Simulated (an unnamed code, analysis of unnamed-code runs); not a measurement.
# Migration in Ge3N4 (P6_3/m): Li_i hop between interstitial places, charge 0, part 6 of 7

How high is the barrier when Li changes place in Ge3N4 (P6_3/m)? The case: Li_i hop between interstitial places, charge 0, in a cell of 56 host atoms with 1 Li put in.

unnamed code; plane-wave PAW DFT, PBEsol; nudged elastic band between two relaxed defect structures; PAW set soft_1.

So far. Step 4 (Nudged elastic band, charge 0): The band met its tolerance of 0.04 eV/Å after 5 iterations, with image 3 on top (the start counts as 0). Li57, which moves farthest between the ends, has 6 N at 2.42 to 2.61 Å nearest at the start and 3 N at 2.29 to 2.35 Å at the top.

### Step 9. Single point at the top of the path, HSE06

The same for the top of the band.

This step: plane-wave PAW DFT, HSE06; single point of a defect supercell on a structure of the PBEsol path; PAW set soft_1.

The input, q0_M1.top.hse06/input.yaml:

```yaml
crystal:
  lattice:
    - [8.05725114, -3.0e-08, 0.0]
    - [-4.02862554, 6.97778418, 0.0]
    - [0.0, 0.0, 12.33860571]
  atoms:
    - { symbol: Ge, position: [0.83171162, 0.24070359, 0.18645025] }
    - { symbol: Ge, position: [0.59269674, 0.83167834, 0.06210622] }
    - { symbol: Ge, position: [0.23809176, 0.40516289, 0.06183517] }
    - { symbol: Ge, position: [0.76234164, 0.59494292, 0.18648975] }
    - { symbol: Ge, position: [0.40863187, 0.16825149, 0.18677605] }
    - { symbol: Ge, position: [0.16883816, 0.76045461, 0.0622859] }
    - { symbol: "N", position: [0.66737023, 0.33553176, 0.18831015] }
    - { symbol: "N", position: [0.33326696, 0.66495935, 0.0639928] }
    - { symbol: "N", position: [0.66773328, 0.9762113, 0.18717179] }
    - { symbol: "N", position: [0.69744125, 0.67370709, 0.06224375] }
    - { symbol: "N", position: [0.97582255, 0.30647256, 0.06220289] }
    - { symbol: "N", position: [0.02475555, 0.69402395, 0.18723642] }
    - { symbol: "N", position: [0.33331514, 0.0242907, 0.06237184] }
    - { symbol: "N", position: [0.30210729, 0.32503429, 0.1866649] }
    - { symbol: Ge, position: [0.83297138, 0.24456631, 0.43752207] }
    - { symbol: Ge, position: [0.59160901, 0.83184185, 0.31141043] }
    - { symbol: Ge, position: [0.23762689, 0.40358677, 0.31125912] }
    - { symbol: Ge, position: [0.75614242, 0.59234776, 0.43814513] }
    - { symbol: Ge, position: [0.40938684, 0.16612486, 0.43780008] }
    - { symbol: Ge, position: [0.16752288, 0.75888685, 0.31190727] }
    - { symbol: "N", position: [0.66605461, 0.33542473, 0.43757561] }
    - { symbol: "N", position: [0.33267186, 0.66377438, 0.31665898] }
    - { symbol: "N", position: [0.69425471, 0.97574705, 0.4376279] }
    - { symbol: "N", position: [0.69943765, 0.67619657, 0.31180054] }
    - { symbol: "N", position: [0.9753847, 0.30918029, 0.31192383] }
    - { symbol: "N", position: [0.02410761, 0.72189551, 0.43789481] }
    - { symbol: "N", position: [0.33546698, 0.02320224, 0.31223683] }
    - { symbol: "N", position: [0.2665462, 0.29019666, 0.43717698] }
    - { symbol: Ge, position: [0.83176524, 0.24073388, 0.68850485] }
    - { symbol: Ge, position: [0.59162831, 0.8317657, 0.56384903] }
    - { symbol: Ge, position: [0.23793304, 0.40356454, 0.56319124] }
    - { symbol: Ge, position: [0.76222566, 0.59477357, 0.68943681] }
    - { symbol: Ge, position: [0.40847107, 0.168246, 0.6885954] }
    - { symbol: Ge, position: [0.1675295, 0.759037, 0.56383155] }
    - { symbol: "N", position: [0.66720082, 0.33535195, 0.68696866] }
    - { symbol: "N", position: [0.33255096, 0.66370587, 0.55866061] }
    - { symbol: "N", position: [0.66788645, 0.97620081, 0.68798505] }
    - { symbol: "N", position: [0.69951696, 0.67631606, 0.56429023] }
    - { symbol: "N", position: [0.97569328, 0.31020101, 0.56295619] }
    - { symbol: "N", position: [0.02460503, 0.69409614, 0.68849766] }
    - { symbol: "N", position: [0.33612145, 0.02309883, 0.56328386] }
    - { symbol: "N", position: [0.30196226, 0.32505771, 0.68796627] }
    - { symbol: Ge, position: [0.83197555, 0.23988747, 0.93753925] }
    - { symbol: Ge, position: [0.59255449, 0.83163876, 0.81311155] }
    - { symbol: Ge, position: [0.23788423, 0.404994, 0.81286827] }
    - { symbol: Ge, position: [0.76270948, 0.594859, 0.93790269] }
    - { symbol: Ge, position: [0.40806246, 0.16878615, 0.93768447] }
    - { symbol: Ge, position: [0.16875605, 0.76042167, 0.81324273] }
    - { symbol: "N", position: [0.66758638, 0.33524269, 0.9376733] }
    - { symbol: "N", position: [0.33306577, 0.66483593, 0.81133651] }
    - { symbol: "N", position: [0.66705937, 0.97589921, 0.93759981] }
    - { symbol: "N", position: [0.69708681, 0.6734381, 0.8136144] }
    - { symbol: "N", position: [0.9756655, 0.30652076, 0.81276494] }
    - { symbol: "N", position: [0.02496836, 0.69324735, 0.9378204] }
    - { symbol: "N", position: [0.33327652, 0.02430447, 0.81306855] }
    - { symbol: "N", position: [0.30373952, 0.32733179, 0.937372] }
    - { symbol: Li, position: [0.99513163, 0.99563714, 0.43517122] }
basis:
  ecutwfc: 420
  xc_grid: 2
hamiltonian:
  xc: hse06
  pseudopotentials: { kind: paw, paw: { folder: soft_1 } }
kpoints:
  mp_grid: { grid: [1, 1, 1], shift: [0.25, 0.25, 0.25] }
magnetization:
  spin_polarized: true
  initial_magnetization: 1
  spin_locking: { lock_magnetization: hard }
scf:
  occupations: { method: fixed }
  max_iter: 120
output:
  forces: true
  eigenvalues: true
checkpoint:
  write: "../q0_M1.top.hse06.run"
  compress: false
  write_wavefunctions: false
  write_every: 100000
```

On the command line:

```bash
$ dft run input.yaml --threads 4 --pin off --max-ram 8478MiB --backend cpu --events-out ev --progress --plain --runs-dir out
```

Numbers of over 12 decimals in the logs are rounded to 6 here.

Log:

```text
[... repeated set-up lines and file paths are left out, and long positions are rounded to six places ...]
Warning: kpoints.mp_grid.shift: disabling space-group detection — at a shift other than 0 and half a step a hybrid functional's run that is held to the crystal's symmetry can end above its lowest state, and by default nothing tells of it, so the full k-mesh [...]
exact exchange: scf.exx.singularity resolves to wigner_seitz, which cuts the screened interaction at the faces of the exchange supercell's Wigner-Seitz cell, so that each pair interacts once, at the shortest of its separations (the periodic images that this [...]
Engine: dft, x86_64-unknown-linux-gnu
Pseudopotentials: kind: paw
Pseudopotential: Ge, paw, valence charge 14, recommended cutoff 420 eV (normal), soft_1/Ge.paw
Pseudopotential: N, paw, valence charge 5, recommended cutoff 420 eV (normal), soft_1/N.paw
Pseudopotential: Li, paw, valence charge 3, recommended cutoff 420 eV (normal), soft_1/Li.paw
Functional definition: HSE06
  parameter a = 0.25
  parameter omega = 0.11/bohr
[...]
iter 1 solved again at ethr=2.05e-2 eV; its pass at ethr=1.00e-1 eV (dr2=1.02e2 eV) is discarded
SCF iter   1: F=—  HF=-115600.363486 eV  |F-HF|=—  |Δ(HF+E_count)|=         —  Δρ=6.25e-2 (↑6.14e-2 ↓6.25e-2)  dr2=1.02e2  dr2_m=2.85e-2  M=1.000 μB ∫|m|=1.054 μB  β_m=0.30  ethr=2.05e-2  ⟨swp⟩=5.0  Hψ=3282  notcnv=0
preconditioner: auto → none  [insulator: Δε(μ)=0.558 eV  Ē_g=21.594 eV  n_scr=196 (ndim 8)  ℏωp=31.4 eV  f_vac=0.039]
iter 2 solved again at ethr=1.97e-3 eV; its pass at ethr=2.04e-2 eV (dr2=9.84e0 eV) is discarded
SCF iter   2: F=—  HF=-115573.136097 eV  |F-HF|=—  |Δ(HF+E_count)|=    2.72e1  Δρ=2.60e-2 (↑2.43e-2 ↓2.60e-2)  dr2=9.74e0  dr2_m=1.35e-2  M=1.000 μB ∫|m|=1.051 μB  β_m=0.35  ethr=1.97e-3  ⟨swp⟩=3.0  Hψ=2855  notcnv=0
SCF iter   3: F=—  HF=-115571.845209 eV  |F-HF|=—  |Δ(HF+E_count)|=    1.29e0  Δρ=1.42e-2 (↑1.32e-2 ↓1.42e-2)  dr2=2.18e0  dr2_m=6.11e-3  M=1.000 μB ∫|m|=1.058 μB  β_m=0.54  ethr=1.95e-3  ⟨swp⟩=3.0  Hψ=1373  notcnv=0
SCF iter   4: F=—  HF=-115572.815803 eV  |F-HF|=—  |Δ(HF+E_count)|=   9.71e-1  Δρ=7.39e-3 (↑7.39e-3 ↓5.69e-3)  dr2=5.97e0  dr2_m=1.45e-2  M=1.000 μB ∫|m|=1.085 μB  β_m=0.39  ethr=4.37e-4  ⟨swp⟩=5.0  Hψ=1618  notcnv=0  recentre
Error: SIGTERM received: cancelled by the caller after 4 completed SCF iterations
```

Wall time 30 s (4 threads of Intel Xeon Platinum 8259CL at 2.50GHz (Skylake/Cascade Lake), shared host); peak memory 2.3 GiB.

Residual by cycle:

cycle, log10 residual and a bar from the least value:
```
        1        2.0 ##############################
        2        1.0 ############
        3        0.3 
        4        0.8 ########
```

The run was cut off at its time limit.

After 4 cycles the residual stands at 6.0.

The program's message: “Error: SIGTERM received: cancelled by the caller after 4 completed SCF iterations”

### Step 10. Single point at the end point, HSE06

The same for the end of the band.

This step: plane-wave PAW DFT, HSE06; single point of a defect supercell on a structure of the PBEsol path; PAW set soft_1.

The input, q0_M1.end.hse06/input.yaml:

```yaml
crystal:
  lattice:
    - [8.05725114, -3.0e-08, 0.0]
    - [-4.02862554, 6.97778418, 0.0]
    - [0.0, 0.0, 12.33860571]
  atoms:
    - { symbol: Ge, position: [0.83178857, 0.24046045, 0.18650141] }
    - { symbol: Ge, position: [0.59232058, 0.83168248, 0.06169831] }
    - { symbol: Ge, position: [0.23820473, 0.40527702, 0.06124723] }
    - { symbol: Ge, position: [0.76333168, 0.59620127, 0.18676276] }
    - { symbol: Ge, position: [0.40870314, 0.16857754, 0.18678605] }
    - { symbol: Ge, position: [0.16899367, 0.76008431, 0.06182728] }
    - { symbol: "N", position: [0.66773188, 0.33624344, 0.19009534] }
    - { symbol: "N", position: [0.33330594, 0.66483674, 0.06311284] }
    - { symbol: "N", position: [0.66314355, 0.97660204, 0.18670511] }
    - { symbol: "N", position: [0.69900537, 0.67532807, 0.06244648] }
    - { symbol: "N", position: [0.97568893, 0.30502618, 0.062197] }
    - { symbol: "N", position: [0.0248639, 0.68908137, 0.18685403] }
    - { symbol: "N", position: [0.33208359, 0.02431491, 0.06249426] }
    - { symbol: "N", position: [0.30578915, 0.32839684, 0.18608539] }
    - { symbol: Ge, position: [0.83249015, 0.2434461, 0.43841055] }
    - { symbol: Ge, position: [0.59064831, 0.83248197, 0.31120162] }
    - { symbol: Ge, position: [0.23995652, 0.40435984, 0.31125705] }
    - { symbol: Ge, position: [0.75799027, 0.59380939, 0.43895232] }
    - { symbol: Ge, position: [0.40894228, 0.16658371, 0.4388164] }
    - { symbol: Ge, position: [0.16729768, 0.75724069, 0.311773] }
    - { symbol: "N", position: [0.66624718, 0.3358489, 0.43521604] }
    - { symbol: "N", position: [0.33291728, 0.66329582, 0.31598013] }
    - { symbol: "N", position: [0.68703512, 0.9756147, 0.43752024] }
    - { symbol: "N", position: [0.71864636, 0.69485706, 0.31235199] }
    - { symbol: "N", position: [0.9749366, 0.29389343, 0.31236337] }
    - { symbol: "N", position: [0.02465583, 0.71509275, 0.43785887] }
    - { symbol: "N", position: [0.32285847, 0.02375893, 0.31261191] }
    - { symbol: "N", position: [0.27264073, 0.29642922, 0.43772899] }
    - { symbol: Ge, position: [0.83114687, 0.24005523, 0.68855468] }
    - { symbol: Ge, position: [0.5914994, 0.83112979, 0.56354942] }
    - { symbol: Ge, position: [0.23646558, 0.4032426, 0.56336545] }
    - { symbol: Ge, position: [0.76168642, 0.59430112, 0.68927251] }
    - { symbol: Ge, position: [0.40795832, 0.16811798, 0.68861915] }
    - { symbol: Ge, position: [0.16787006, 0.75953155, 0.5637071] }
    - { symbol: "N", position: [0.66676749, 0.33494935, 0.68755829] }
    - { symbol: "N", position: [0.33218072, 0.66355469, 0.55925472] }
    - { symbol: "N", position: [0.66924421, 0.97554232, 0.68772457] }
    - { symbol: "N", position: [0.69199195, 0.66919548, 0.56443814] }
    - { symbol: "N", position: [0.9752478, 0.31359539, 0.56339914] }
    - { symbol: "N", position: [0.02437865, 0.6960834, 0.6881204] }
    - { symbol: "N", position: [0.33930955, 0.02297993, 0.56362072] }
    - { symbol: "N", position: [0.29962202, 0.32307124, 0.68774567] }
    - { symbol: Ge, position: [0.8317577, 0.23965408, 0.93749748] }
    - { symbol: Ge, position: [0.5923005, 0.83119236, 0.81273669] }
    - { symbol: Ge, position: [0.23742424, 0.40477501, 0.81243004] }
    - { symbol: Ge, position: [0.76262748, 0.59487812, 0.93790767] }
    - { symbol: Ge, position: [0.40788634, 0.16868292, 0.93759669] }
    - { symbol: Ge, position: [0.1683693, 0.76032525, 0.81284056] }
    - { symbol: "N", position: [0.66744723, 0.33516872, 0.93885344] }
    - { symbol: "N", position: [0.33265837, 0.66463206, 0.81100351] }
    - { symbol: "N", position: [0.66689017, 0.97568606, 0.93721181] }
    - { symbol: "N", position: [0.69582322, 0.67205234, 0.81358267] }
    - { symbol: "N", position: [0.97533046, 0.30723181, 0.812787] }
    - { symbol: "N", position: [0.02484908, 0.69323223, 0.93754258] }
    - { symbol: "N", position: [0.33377901, 0.02412273, 0.81310162] }
    - { symbol: "N", position: [0.3036028, 0.32720778, 0.93683422] }
    - { symbol: Li, position: [0.99544502, 0.99645909, 0.38685085] }
basis:
  ecutwfc: 420
  xc_grid: 2
hamiltonian:
  xc: hse06
  pseudopotentials: { kind: paw, paw: { folder: soft_1 } }
kpoints:
  mp_grid: { grid: [1, 1, 1], shift: [0.25, 0.25, 0.25] }
magnetization:
  spin_polarized: true
  initial_magnetization: 1
  spin_locking: { lock_magnetization: hard }
scf:
  occupations: { method: fixed }
  max_iter: 120
output:
  forces: true
  eigenvalues: true
checkpoint:
  write: "../q0_M1.end.hse06.run"
  compress: false
  write_wavefunctions: false
  write_every: 100000
```

Log:

```text
[... repeated set-up lines and file paths are left out, and long positions are rounded to six places ...]
Warning: kpoints.mp_grid.shift: disabling space-group detection — at a shift other than 0 and half a step a hybrid functional's run that is held to the crystal's symmetry can end above its lowest state, and by default nothing tells of it, so the full k-mesh [...]
exact exchange: scf.exx.singularity resolves to wigner_seitz, which cuts the screened interaction at the faces of the exchange supercell's Wigner-Seitz cell, so that each pair interacts once, at the shortest of its separations (the periodic images that this [...]
Engine: dft, x86_64-unknown-linux-gnu
Pseudopotentials: kind: paw
Pseudopotential: Ge, paw, valence charge 14, recommended cutoff 420 eV (normal), soft_1/Ge.paw
Pseudopotential: N, paw, valence charge 5, recommended cutoff 420 eV (normal), soft_1/N.paw
Pseudopotential: Li, paw, valence charge 3, recommended cutoff 420 eV (normal), soft_1/Li.paw
Functional definition: HSE06
  parameter a = 0.25
  parameter omega = 0.11/bohr
[...]
preconditioner: auto → none  [insulator: Δε(μ)=0.562 eV  Ē_g=21.599 eV  n_scr=196 (ndim 8)  ℏωp=31.4 eV  f_vac=0.039]
iter 2 solved again at ethr=1.97e-3 eV; its pass at ethr=2.04e-2 eV (dr2=9.82e0 eV) is discarded
SCF iter   2: F=—  HF=-115573.131657 eV  |F-HF|=—  |Δ(HF+E_count)|=    2.72e1  Δρ=2.60e-2 (↑2.43e-2 ↓2.60e-2)  dr2=9.72e0  dr2_m=1.34e-2  M=1.000 μB ∫|m|=1.051 μB  β_m=0.35  ethr=1.97e-3  ⟨swp⟩=3.0  Hψ=2856  notcnv=0
SCF iter   3: F=—  HF=-115571.848960 eV  |F-HF|=—  |Δ(HF+E_count)|=    1.28e0  Δρ=1.42e-2 (↑1.32e-2 ↓1.42e-2)  dr2=2.19e0  dr2_m=6.20e-3  M=1.000 μB ∫|m|=1.058 μB  β_m=0.54  ethr=1.95e-3  ⟨swp⟩=4.0  Hψ=1386  notcnv=0
SCF iter   4: F=—  HF=-115572.845578 eV  |F-HF|=—  |Δ(HF+E_count)|=   9.97e-1  Δρ=7.52e-3 (↑7.52e-3 ↓5.80e-3)  dr2=6.16e0  dr2_m=1.51e-2  M=1.000 μB ∫|m|=1.086 μB  β_m=0.39  ethr=4.38e-4  ⟨swp⟩=5.0  Hψ=1619  notcnv=0  recentre
SCF iter   5: F=—  HF=-115571.865088 eV  |F-HF|=—  |Δ(HF+E_count)|=   9.80e-1  Δρ=1.16e-3 (↑1.16e-3 ↓9.50e-4)  dr2=7.79e-2  dr2_m=5.72e-4  M=1.000 μB ∫|m|=1.079 μB  β_m=0.39  ethr=4.38e-4  ⟨swp⟩=4.0  Hψ=1503  notcnv=0
Error: SIGTERM received: cancelled by the caller after 5 completed SCF iterations
```

Elapsed: 34 s, on 4 threads; peak memory 2.4 GiB.

Residual by cycle:

cycle, log10 residual and a bar from the least value:
```
        1        2.0 ##############################
        2        1.0 ####################
        3        0.3 ##############
        4        0.8 ##################
        5       -1.1
```

The run was cut off at its time limit.

After 5 cycles the residual stands at 0.078.

The program's message: “Error: SIGTERM received: cancelled by the caller after 5 completed SCF iterations”

(Part 6 of 7 ends here.)

[Logs are printed without paths, hosts, clocks, repeated set-up lines and the standing remarks that a program may print on its own settings, such as how far it seeks lower states.]

[Hosts, paths, dates, database ids (printed as entryN), source tags and the programs' standing remarks are cut or masked in the printed files.]
